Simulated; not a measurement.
**Charge state 0 of Se_F in InF3 (R-3c)**

Wanted: the geometry of Se_F at charge 0 in InF3 (R-3c), and the states that it brings. We take a cell of 64 host atoms with 1 F taken out and 1 Se put in.

Program: an electronic-structure code. Level of theory: plane-wave PAW DFT, PBEsol and r2SCAN; relaxation and single points of a defect supercell. Results are calculated unless marked as measured.

### Step 1. Set-up

The cell holds 64 atoms: 16 In, 47 F and 1 Se. Cell: a = 11.500 Å, b = 11.500 Å, c = 11.500 Å, α = 55.9°, β = 55.9°, γ = 55.9°. It derives from InF3 (space group R-3c). Nearest the centre at fractional (0.313, 0.437, 0.625): Se16 at 0.00 Å, In57 at 2.08 Å, In10 at 2.08 Å, F12 at 2.93 Å, F36 at 2.93 Å, F11 at 2.93 Å, F19 at 2.93 Å, F30 at 2.95 Å.

Screening for the image-charge correction: ε∞ = (2.34, 2.34, 2.39), ε0 = (6.02, 6.02, 6.89), from a response run on this crystal (DFPT, PBEsol) at that run's own cell.

The cell's shortest repeat is 10.8 Å.

The run is spin-polarised, with the moment locked to 1 μB.

### Step 2. Geometry, PBEsol

Each atom starts 0.05 Å or so off its site in a random direction: a symmetric start keeps its symmetry, and would miss off-centre moves and Jahn–Teller distortions. Forces are taken at one point at (¼, ¼, ¼). The electron count is odd, so at least one spin is unpaired; this run locks the moment at 1 μB.

Input file q0_M1.relax/input.yaml:

```yaml
crystal:
  lattice:
    - [5.39353936, 3.1139614, 9.66800456]
    - [-5.39353936, 3.1139614, 9.66800456]
    - [0.0, -6.2279228, 9.66800456]
  atoms:
    - { symbol: In, position: [0.0, 0.0, 0.0] }
    - { symbol: In, position: [0.25, 0.25, 0.25] }
    - { symbol: F, position: [0.43667034, 0.125, 0.31332966] }
    - { symbol: F, position: [0.125, 0.31332966, 0.43667034] }
    - { symbol: F, position: [0.18667034, 0.06332966, 0.375] }
    - { symbol: F, position: [0.375, 0.18667034, 0.06332966] }
    - { symbol: F, position: [0.06332966, 0.375, 0.18667034] }
    - { symbol: F, position: [0.31332966, 0.43667034, 0.125] }
    - { symbol: In, position: [0.0, 0.0, 0.5] }
    - { symbol: In, position: [0.25, 0.25, 0.75] }
    - { symbol: F, position: [0.43667034, 0.125, 0.81332966] }
    - { symbol: F, position: [0.125, 0.31332966, 0.93667034] }
    - { symbol: F, position: [0.18667034, 0.06332966, 0.875] }
    - { symbol: F, position: [0.375, 0.18667034, 0.56332966] }
    - { symbol: F, position: [0.06332966, 0.375, 0.68667034] }
    - { symbol: Se, position: [0.31332966, 0.43667034, 0.625] }
    - { symbol: In, position: [0.0, 0.5, 0.0] }
    - { symbol: In, position: [0.25, 0.75, 0.25] }
    - { symbol: F, position: [0.43667034, 0.625, 0.31332966] }
    - { symbol: F, position: [0.125, 0.81332966, 0.43667034] }
    - { symbol: F, position: [0.18667034, 0.56332966, 0.375] }
    - { symbol: F, position: [0.375, 0.68667034, 0.06332966] }
    - { symbol: F, position: [0.06332966, 0.875, 0.18667034] }
    - { symbol: F, position: [0.31332966, 0.93667034, 0.125] }
    - { symbol: In, position: [0.0, 0.5, 0.5] }
    - { symbol: In, position: [0.25, 0.75, 0.75] }
    - { symbol: F, position: [0.43667034, 0.625, 0.81332966] }
    - { symbol: F, position: [0.125, 0.81332966, 0.93667034] }
    - { symbol: F, position: [0.18667034, 0.56332966, 0.875] }
    - { symbol: F, position: [0.375, 0.68667034, 0.56332966] }
    - { symbol: F, position: [0.06332966, 0.875, 0.68667034] }
    - { symbol: F, position: [0.31332966, 0.93667034, 0.625] }
    - { symbol: In, position: [0.5, 0.0, 0.0] }
    - { symbol: In, position: [0.75, 0.25, 0.25] }
    - { symbol: F, position: [0.93667034, 0.125, 0.31332966] }
    - { symbol: F, position: [0.625, 0.31332966, 0.43667034] }
    - { symbol: F, position: [0.68667034, 0.06332966, 0.375] }
    - { symbol: F, position: [0.875, 0.18667034, 0.06332966] }
    - { symbol: F, position: [0.56332966, 0.375, 0.18667034] }
    - { symbol: F, position: [0.81332966, 0.43667034, 0.125] }
    - { symbol: In, position: [0.5, 0.0, 0.5] }
    - { symbol: In, position: [0.75, 0.25, 0.75] }
    - { symbol: F, position: [0.93667034, 0.125, 0.81332966] }
    - { symbol: F, position: [0.625, 0.31332966, 0.93667034] }
    - { symbol: F, position: [0.68667034, 0.06332966, 0.875] }
    - { symbol: F, position: [0.875, 0.18667034, 0.56332966] }
    - { symbol: F, position: [0.56332966, 0.375, 0.68667034] }
    - { symbol: F, position: [0.81332966, 0.43667034, 0.625] }
    - { symbol: In, position: [0.5, 0.5, 0.0] }
    - { symbol: In, position: [0.75, 0.75, 0.25] }
    - { symbol: F, position: [0.93667034, 0.625, 0.31332966] }
    - { symbol: F, position: [0.625, 0.81332966, 0.43667034] }
    - { symbol: F, position: [0.68667034, 0.56332966, 0.375] }
    - { symbol: F, position: [0.875, 0.68667034, 0.06332966] }
    - { symbol: F, position: [0.56332966, 0.875, 0.18667034] }
    - { symbol: F, position: [0.81332966, 0.93667034, 0.125] }
    - { symbol: In, position: [0.5, 0.5, 0.5] }
    - { symbol: In, position: [0.75, 0.75, 0.75] }
    - { symbol: F, position: [0.93667034, 0.625, 0.81332966] }
    - { symbol: F, position: [0.625, 0.81332966, 0.93667034] }
    - { symbol: F, position: [0.68667034, 0.56332966, 0.875] }
    - { symbol: F, position: [0.875, 0.68667034, 0.56332966] }
    - { symbol: F, position: [0.56332966, 0.875, 0.68667034] }
    - { symbol: F, position: [0.81332966, 0.93667034, 0.625] }
  host:
    repeats: [2, 2, 2]
    atoms:
      - { symbol: In, position: [0.0, 0.0, 0.0] }
      - { symbol: In, position: [0.5, 0.5, 0.5] }
      # ... 6 more atoms of the perfect host
basis:
  ecutwfc: 420
  xc_grid: 2
hamiltonian:
  xc: pbesol
kpoints:
  mp_grid: { grid: [1, 1, 1], shift: [0.25, 0.25, 0.25] }
magnetization:
  spin_polarized: true
  initial_magnetization: 1
  spin_locking: { lock_magnetization: hard }
scf:
  occupations: { method: fixed }
  max_iter: 60
output:
  forces: true
  charged_corrections:
    epsilon: [2.34, 2.34, 2.39]
    static_epsilon: [6.02, 6.02, 6.89]
    defect_position: [0.31333, 0.43667, 0.625]
relax:
  f_tol: 0.02
  max_steps: 80
  random_displacement: { amplitude: 0.05, seed: 9401 }
checkpoint:
  write: "../q0_M1.relax.run"
  compress: false
  write_wavefunctions: true
  write_every: 100000
```

On the command line:

```sh
$ dft run input.yaml --threads 4 --pin off --max-ram 7536MiB --backend cpu --events-out ev --progress --plain --runs-dir out
```

Numbers of over 12 decimals in the logs are rounded to 6 here.

Output:

```text
[... repeated set-up lines and file paths are left out, and long positions are rounded to six places ...]
Engine: dft, aarch64-unknown-linux-gnu
Pseudopotentials: kind: paw
Pseudopotential: In, paw, valence charge 13, recommended cutoff 420 eV (normal), In.paw
Pseudopotential: F, paw, valence charge 7, recommended cutoff 420 eV (normal), F.paw
Pseudopotential: Se, paw, valence charge 16, recommended cutoff 420 eV (normal), Se.paw
Functional definition: PBEsol
  exchange = pbesol_x
  correlation = pbesol_c
Crystal: 64 atoms, lattice volume = 974.261 Å³
Basis set: ecut = 420 eV, 19017 PW (Γ), exchange–correlation on 160×160×160 points (8 copies of the dense FFT grid, shifted against one another)
Bands: 341, of which v1, the nominal top of the filled ones, is band 277 counted from 1 (276 counted from 0)
Symmetry: 1 space group operations
k-points: 1
Non-local potential: In, projectors of the file, l = 0: 2, l = 1: 2, l = 2: 2, l = 3: 2
Non-local potential: F, projectors of the file, l = 0: 2, l = 1: 2, l = 2: 1
Non-local potential: Se, projectors of the file, l = 0: 2, l = 1: 2, l = 2: 3, l = 3: 1
PAW form: soft (Blöchl's): semilocal exchange-correlation on the pseudo side does not see the compensation charge
PAW frozen core: In, regenerated for the run's functional, and the local potential with it (the file was generated under x = pbe(κ = 0.804, μ = 0.219515), c = pbe(β = 0.066725))
PAW frozen core: F, regenerated for the run's functional, and the local potential with it (the file was generated under x = pbe(κ = 0.804, μ = 0.219515), c = pbe(β = 0.066725))
PAW frozen core: Se, regenerated for the run's functional, and the local potential with it (the file was generated under x = pbe(κ = 0.804, μ = 0.219515), c = pbe(β = 0.066725))
PAW one-centre angular grid: In, 590 points (default); XC on 64 Gauss nodes
PAW one-centre angular grid: F, 110 points (default); XC on 64 Gauss nodes
PAW one-centre angular grid: Se, 590 points (default); XC on 64 Gauss nodes
Initial density: superposition of atomic densities (chi_scale 0.1, normalization cell, long waves kept (reshape's long-wave potential 0.77 eV rms))
Starting moments: Σ|m| = 1 μB on 64 of 64 sites
Initial wavefunctions: pseudopotential atomic-orbital guess
Functional: x = pbesol(κ = 0.804, μ = 0.123457), c = pbesol(β = 0.046)
SCF iter   1: F=—  HF=-131514.132181 eV  |F-HF|=—  |Δ(HF+E_count)|=         —  Δρ=6.16e-2 (↑5.81e-2 ↓6.16e-2)  dr2=1.31e2  dr2_m=6.63e-1  M=1.000 μB ∫|m|=1.103 μB  β_m=0.30  ethr=3.10e-3  ⟨swp⟩=5.0  Hψ=2563  notcnv=0  defer=124
preconditioner: auto → Resta (q_TF=auto, 2.483 Å⁻¹)  ε∞=3.3  [insulator: Δε(μ)=0.117 eV  Ē_g=18.214 eV  n_scr=264 (ndim 8)  ℏωp=27.7 eV  f_vac=0.138  ε∞_Penn≈3.3]
spin=Collinear: Resta preconditioning applied to the charge; magnetization (m = ρ↑ − ρ↓) channel mixes plain (no charge-response kernel on spin).
SCF iter   2: F=—  HF=-131483.843211 eV  |F-HF|=—  |Δ(HF+E_count)|=    3.03e1  Δρ=3.58e-2 (↑2.92e-2 ↓3.58e-2)  dr2=4.53e1  dr2_m=8.25e-1  M=1.000 μB ∫|m|=1.115 μB  β_m=0.43  ethr=3.10e-3  ⟨swp⟩=3.0  Hψ=1588  notcnv=0  defer=123
SCF iter   3: F=—  HF=-131473.298142 eV  |F-HF|=—  |Δ(HF+E_count)|=    1.05e1  Δρ=2.37e-2 (↑1.47e-2 ↓2.37e-2)  dr2=1.01e1  dr2_m=5.14e-1  M=1.000 μB ∫|m|=1.160 μB  β_m=0.42  ethr=3.10e-3  ⟨swp⟩=3.0  Hψ=1302  notcnv=0  defer=125
SCF iter   4: F=—  HF=-131470.679292 eV  |F-HF|=—  |Δ(HF+E_count)|=    2.62e0  Δρ=1.17e-2 (↑5.24e-3 ↓1.17e-2)  dr2=2.18e0  dr2_m=2.73e-1  M=1.000 μB ∫|m|=1.146 μB  β_m=0.59  ethr=1.83e-3  ⟨swp⟩=2.0  Hψ=1289  notcnv=0  defer=123
SCF iter   5: F=—  HF=-131470.098466 eV  |F-HF|=—  |Δ(HF+E_count)|=   5.81e-1  Δρ=3.46e-3 (↑2.04e-3 ↓3.46e-3)  dr2=2.47e-1  dr2_m=3.13e-2  M=1.000 μB ∫|m|=1.120 μB  β_m=0.72  ethr=3.94e-4  ⟨swp⟩=2.0  Hψ=1235  notcnv=0  defer=125
SCF iter   6: F=—  HF=-131470.092178 eV  |F-HF|=—  |Δ(HF+E_count)|=   6.29e-3  Δρ=1.23e-3 (↑9.73e-4 ↓1.23e-3)  dr2=4.18e-2  dr2_m=1.38e-3  M=1.000 μB ∫|m|=1.107 μB  β_m=0.70  ethr=4.47e-5  ⟨swp⟩=3.0  Hψ=1049  notcnv=0  defer=125
SCF iter   7: F=—  HF=-131470.092412 eV  |F-HF|=—  |Δ(HF+E_count)|=   2.34e-4  Δρ=5.05e-4 (↑4.64e-4 ↓5.05e-4)  dr2=9.38e-3  dr2_m=2.51e-4  M=1.000 μB ∫|m|=1.103 μB  β_m=0.74  ethr=7.56e-6  ⟨swp⟩=2.0  Hψ=1126  notcnv=0  defer=125
SCF iter   8: F=—  HF=-131470.094922 eV  |F-HF|=—  |Δ(HF+E_count)|=   2.51e-3  Δρ=1.24e-4 (↑1.15e-4 ↓1.24e-4)  dr2=4.99e-4  dr2_m=4.45e-6  M=1.000 μB ∫|m|=1.099 μB  β_m=0.78  ethr=1.70e-6  ⟨swp⟩=2.0  Hψ=1098  notcnv=0  defer=125
SCF iter   9: F=—  HF=-131470.095413 eV  |F-HF|=—  |Δ(HF+E_count)|=   4.91e-4  Δρ=7.45e-5 (↑5.96e-5 ↓7.45e-5)  dr2=1.37e-4  dr2_m=3.37e-6  M=1.000 μB ∫|m|=1.098 μB  β_m=0.76  ethr=9.02e-8  ⟨swp⟩=2.0  Hψ=1116  notcnv=0  defer=125
SCF iter  10: F=—  HF=-131470.095477 eV  |F-HF|=—  |Δ(HF+E_count)|=   6.44e-5  Δρ=3.89e-5 (↑3.89e-5 ↓3.78e-5)  dr2=3.61e-5  dr2_m=1.36e-7  M=1.000 μB ∫|m|=1.098 μB  β_m=0.67  ethr=2.48e-8  ⟨swp⟩=2.0  Hψ=1123  notcnv=0  defer=125
SCF iter  11: F=-131470.095485 eV  HF=-131470.095482 eV  |F-HF|=3.16e-6  |Δ(HF+E_count)|=   4.83e-6  Δρ=9.55e-6 (↑8.39e-6 ↓9.55e-6)  dr2=3.15e-6  dr2_m=4.67e-8  M=1.000 μB ∫|m|=1.098 μB  ethr=1.81e-9  ⟨swp⟩=4.0  Hψ=1828  notcnv=0
SCF 1 converged in 11 iterations: F = -131470.095485 eV  dr2 = 3.15e-6
  greatest PAW one-centre occupation: 1.000 electrons in one spin orbital (limit 2), on the Se atom at site 15 (counted from 0), in its partial waves of l = 2
relax step   1: F+E_penalty+E_count = -131470.09548506 eV  Δ(F+E_penalty+E_count) = +0.000e0 eV  max|allowed force component| = 9.507e0 eV/Å  Δτ_max = 0.0000 Å  (11 SCF iters, dr2 threshold 1.00e-5 eV, accepted)
[... the SCF cycles and remarks between the steps are left out from here to the last step ...]
relax step   2: F+E_penalty+E_count = -131473.45084578 eV  Δ(F+E_penalty+E_count) = -3.355e0 eV  max|allowed force component| = 3.558e0 eV/Å  Δτ_max = 0.1947 Å  (6 SCF iters, dr2 threshold 1.00e-4 eV, accepted)
relax step   3: F+E_penalty+E_count = -131474.44517192 eV  Δ(F+E_penalty+E_count) = -9.943e-1 eV  max|allowed force component| = 1.927e0 eV/Å  Δτ_max = 0.1948 Å  (6 SCF iters, dr2 threshold 1.00e-4 eV, accepted)
relax step   4: F+E_penalty+E_count = -131474.86767940 eV  Δ(F+E_penalty+E_count) = -4.225e-1 eV  max|allowed force component| = 6.561e-1 eV/Å  Δτ_max = 0.1948 Å  (5 SCF iters, dr2 threshold 1.00e-4 eV, accepted)
relax step   5: F+E_penalty+E_count = -131475.07404415 eV  Δ(F+E_penalty+E_count) = -2.064e-1 eV  max|allowed force component| = 2.549e-1 eV/Å  Δτ_max = 0.2000 Å  (6 SCF iters, dr2 threshold 4.99e-5 eV, accepted)
relax step   6: F+E_penalty+E_count = -131475.08787634 eV  Δ(F+E_penalty+E_count) = -1.383e-2 eV  max|allowed force component| = 2.041e-1 eV/Å  Δτ_max = 0.0663 Å  (6 SCF iters, dr2 threshold 7.53e-6 eV, accepted)
relax step   7: F+E_penalty+E_count = -131475.10125078 eV  Δ(F+E_penalty+E_count) = -1.337e-2 eV  max|allowed force component| = 4.689e-2 eV/Å  Δτ_max = 0.0244 Å  (6 SCF iters, dr2 threshold 6.29e-6 eV, accepted)
SCF iter   1: F=—  HF=-131475.103531 eV  |F-HF|=—  |Δ(HF+E_count)|=         —  Δρ=3.95e-4 (↑3.94e-4 ↓3.95e-4)  dr2=2.55e-3  dr2_m=1.57e-5  M=1.000 μB ∫|m|=1.115 μB  β_m=0.30  ethr=6.41e-6  ⟨swp⟩=4.5  Hψ=1498  notcnv=0  defer=125
SCF iter   2: F=—  HF=-131475.102923 eV  |F-HF|=—  |Δ(HF+E_count)|=   6.08e-4  Δρ=2.53e-4 (↑2.53e-4 ↓2.53e-4)  dr2=9.62e-4  dr2_m=7.88e-6  M=1.000 μB ∫|m|=1.115 μB  β_m=0.53  ethr=4.61e-7  ⟨swp⟩=2.0  Hψ=764  notcnv=0  defer=125
SCF iter   3: F=—  HF=-131475.102616 eV  |F-HF|=—  |Δ(HF+E_count)|=   3.07e-4  Δρ=3.46e-5 (↑3.46e-5 ↓3.41e-5)  dr2=1.84e-5  dr2_m=3.44e-7  M=1.000 μB ∫|m|=1.115 μB  β_m=0.67  ethr=1.74e-7  ⟨swp⟩=2.0  Hψ=1020  notcnv=0  defer=112
SCF iter   4: F=—  HF=-131475.102244 eV  |F-HF|=—  |Δ(HF+E_count)|=   3.72e-4  Δρ=1.48e-5 (↑1.48e-5 ↓1.47e-5)  dr2=5.84e-6  dr2_m=2.41e-8  M=1.000 μB ∫|m|=1.115 μB  β_m=0.66  ethr=3.32e-9  ⟨swp⟩=2.0  Hψ=1070  notcnv=0  defer=112
SCF iter   5: F=—  HF=-131475.102243 eV  |F-HF|=—  |Δ(HF+E_count)|=   5.05e-7  Δρ=3.51e-6 (↑3.36e-6 ↓3.51e-6)  dr2=5.30e-7  dr2_m=1.42e-9  M=1.000 μB ∫|m|=1.115 μB  β_m=0.75  ethr=1.06e-9  ⟨swp⟩=2.5  Hψ=1089  notcnv=0  defer=112
SCF iter   6: F=-131475.102243 eV  HF=-131475.102243 eV  |F-HF|=1.59e-8  |Δ(HF+E_count)|=   2.72e-8  Δρ=1.60e-6 (↑1.60e-6 ↓1.59e-6)  dr2=9.33e-8  dr2_m=1.86e-10  M=1.000 μB ∫|m|=1.115 μB  ethr=1.81e-11  ⟨swp⟩=3.5  Hψ=1797  notcnv=0
SCF 8 converged in 6 iterations: F = -131475.102243 eV  dr2 = 9.33e-8
relax step   8: F+E_penalty+E_count = -131475.10224331 eV  Δ(F+E_penalty+E_count) = -9.925e-4 eV  max|allowed force component| = 3.961e-3 eV/Å  Δτ_max = 0.0060 Å  (6 SCF iters, accepted)
NSCF: frozen V_eff on 1 k-points
the band table was solved once a step of the walk had ended and its energy, with any forces and stress, was formed, with the checks that follow a solve (2785 applications of the Hamiltonian). They found nothing against the state; [...]
SCF converged after 6 iterations
Stability checked in part: among states of this total moment the steps that led to this state did not find it unstable. No probe was made; neither looks for a lower state of another moment (fixed_total_moment; see scf.lower_state_search)
Magnetization: 1.0000 μB (277.0000 up, 276.0000 down)
Absolute magnetization: 1.0868 μB (∫|ρ↑−ρ↓|, with the PAW one-centre terms)
Spin contamination: 0.0032 ħ² per cell (⟨S²⟩ above its minimum at these occupations)
Per-site moments (μB) at R_I (Å): [(5.136243853314694e-5, 0.854884), (9.57348468045899e-6, 0.855295), (7.163828823129416e-6, 0.855985), [... 61 left out ...]
Free energy (F): -131475.102243 eV
Harris-Foulkes:  -131475.102243 eV  (|F-HF|=1.59e-8)
Internal energy: -131475.102243 eV  (E = F + TS)
E sigma→0 (E₀):  -131475.102243 eV
Fermi energy:    3.276263 (↑ 3.276263, ↓ 3.215317) eV
--- Per-component energies (eV) ---
  E_band       = -3668.308053
  E_kinetic    = 13715.451632
  E_local      = -54361.232435  (includes V_loc(G=0)·N_el)
  E_nonlocal   = 8863.230455
  E_hartree    = 21208.300315
  E_xc         = -7148.203232
  E_vxc        = -6382.754030  (∫ρ·V_xc dr)
  E_paw        = -76448.074973  (= ΣΔE_a)
  E_vpaw       = -7919.715171  (= ΣTr[D̂ρ^β])
  E_aug_tail   = 0.095666  (compensation charges beyond the density's cutoff)
  E_ewald      = -37311.447366
  E_core_change = 6.777694  (= ΣΔE_core)
  E_smearing   = -0.000000  (= −TS)
  E_closure    = 0.000000  (closes the sum)
  Σ components = -131475.102243   (vs F -131475.102243, Δ=0.00e0)
--- Forces (eV/Å), atoms counted from 1 ---
  atom   1  In     0.00050303     0.00033334     0.00003165
  atom   2  In    -0.00110828    -0.00007836    -0.00085310
  [... 7 atoms left out ...]
  atom  10  In    -0.00093931     0.00396102    -0.00008404
  atom  11  F     -0.00000845    -0.00136839     0.00185156
  atom  12  F     -0.00042304    -0.00125293     0.00084404
  [... 1 atom left out ...]
  atom  14  F      0.00151620    -0.00008770    -0.00175010
  atom  15  F      0.00181304     0.00038316     0.00192405
  atom  16  Se    -0.00151068    -0.00065526     0.00043881
  [... 2 atoms left out ...]
  atom  19  F     -0.00021412     0.00057960    -0.00024130
  [... 10 atoms left out ...]
  atom  30  F      0.00103771    -0.00077836    -0.00146843
  [... 5 atoms left out ...]
  atom  36  F     -0.00031728     0.00123117    -0.00131719
  [... 20 atoms left out ...]
  atom  57  In    -0.00095783    -0.00364139    -0.00241717
  [... 7 atoms left out ...]
  max |Σ_I F_I| component: 3.63e-5 eV/Å
--- Band table (eV) ---
  k-point 0 ↑: bands = ["-43.0557", "-43.0047", "-42.9697", "-42.7886", [... 333 left out ...] "14.8710", "14.9583", "15.0465", "15.0791"]
  k-point 0 ↓: bands = ["-42.8853", "-42.8695", "-42.8347", "-42.7598", [... 333 left out ...] "14.8805", "14.9644", "15.0671", "15.1147"]
--- Relaxed structure (8 steps of the walk, 8 accepted, 0 SCFs on fresh bases) ---
  F+E_penalty+E_count = -131475.10224331 eV   max|allowed force component| = 3.961e-3 eV/Å
  atoms:
    - { symbol: In, position: [0.000663, -0.002302, -0.001799] }
    - { symbol: In, position: [0.254527, 0.247016, 0.250671] }
    [... 7 atoms left out ...]
    - { symbol: In, position: [0.243824, 0.244385, 0.759324] }
    - { symbol: F, position: [0.436521, 0.124056, 0.815242] }
    - { symbol: F, position: [0.115373, 0.302051, 0.957063] }
    [... 1 atom left out ...]
    - { symbol: F, position: [0.376029, 0.183597, 0.567005] }
    - { symbol: F, position: [0.051782, 0.351607, 0.697358] }
    - { symbol: Se, position: [0.234732, 0.515854, 0.624672] }
    [... 2 atoms left out ...]
    - { symbol: F, position: [0.448521, 0.635142, 0.292331] }
    [... 10 atoms left out ...]
    - { symbol: F, position: [0.398987, 0.698749, 0.552051] }
    [... 5 atoms left out ...]
    - { symbol: F, position: [0.626470, 0.314005, 0.434199] }
    [... 20 atoms left out ...]
    - { symbol: In, position: [0.506213, 0.506727, 0.490073] }
    [... 7 atoms left out ...]
```

Run time: 4.4 min. Hardware: 4 threads of Arm Neoverse V1, shared host; peak memory 3.7 GiB.

The steps of the relaxation:

```
step  energy less that of the first step (eV)  largest force component (eV/Å)
   1                                   0.0000                          9.5069
   2                                  -3.3554                          3.5584
   3                                  -4.3497                          1.9268
   4                                  -4.7722                          0.6561
   5                                  -4.9786                          0.2549
   6                                  -4.9924                          0.2041
   7                                  -5.0058                          0.0469
   8                                  -5.0068                          0.0040
```

The atoms that moved most (Å, from the sites as typed, ahead of the random displacement, the mean shift of all atoms taken out):

| atom | dx | dy | dz | length |
| --- | --- | --- | --- | --- |
| Se16 | -0.856 | 0.000 | 0.000 | 0.856 |
| F30 | 0.059 | 0.179 | 0.237 | 0.303 |
| F15 | 0.058 | -0.179 | -0.237 | 0.303 |
| F19 | 0.004 | 0.196 | 0.007 | 0.196 |
| F12 | 0.004 | -0.196 | -0.007 | 0.196 |
| F20 | -0.050 | 0.123 | -0.035 | 0.138 |
| F59 | -0.050 | -0.123 | 0.035 | 0.137 |
| F62 | 0.079 | -0.040 | 0.068 | 0.112 |

The largest force component ends at 0.0040 eV/Å, within the tolerance of 0.02 eV/Å. The energy fell by 5.01 eV, counted from the randomly displaced start.

Neighbours of Se16 at the end:

```csv
atom,distance (Å)
In10,2.560
In57,2.560
F21,2.832
F29,2.832
F20,2.927
F59,2.927
F30,3.067
F15,3.067
```

[end of part 1 of 2]

[Logs are printed without paths, hosts, clocks, repeated set-up lines and the standing remarks that a program may print on its own settings, such as how far it seeks lower states.]

[Hosts, paths, dates, database ids (printed as entryN), source tags and the programs' standing remarks are cut or masked in the printed files.]

[A defect's name tells the site on which it was built; relaxed atoms can leave that site.]

[For some hosts the program warned that the k-mesh of the response run may be too coarse for force constants and the static dielectric constant; such warnings are not shown here.]
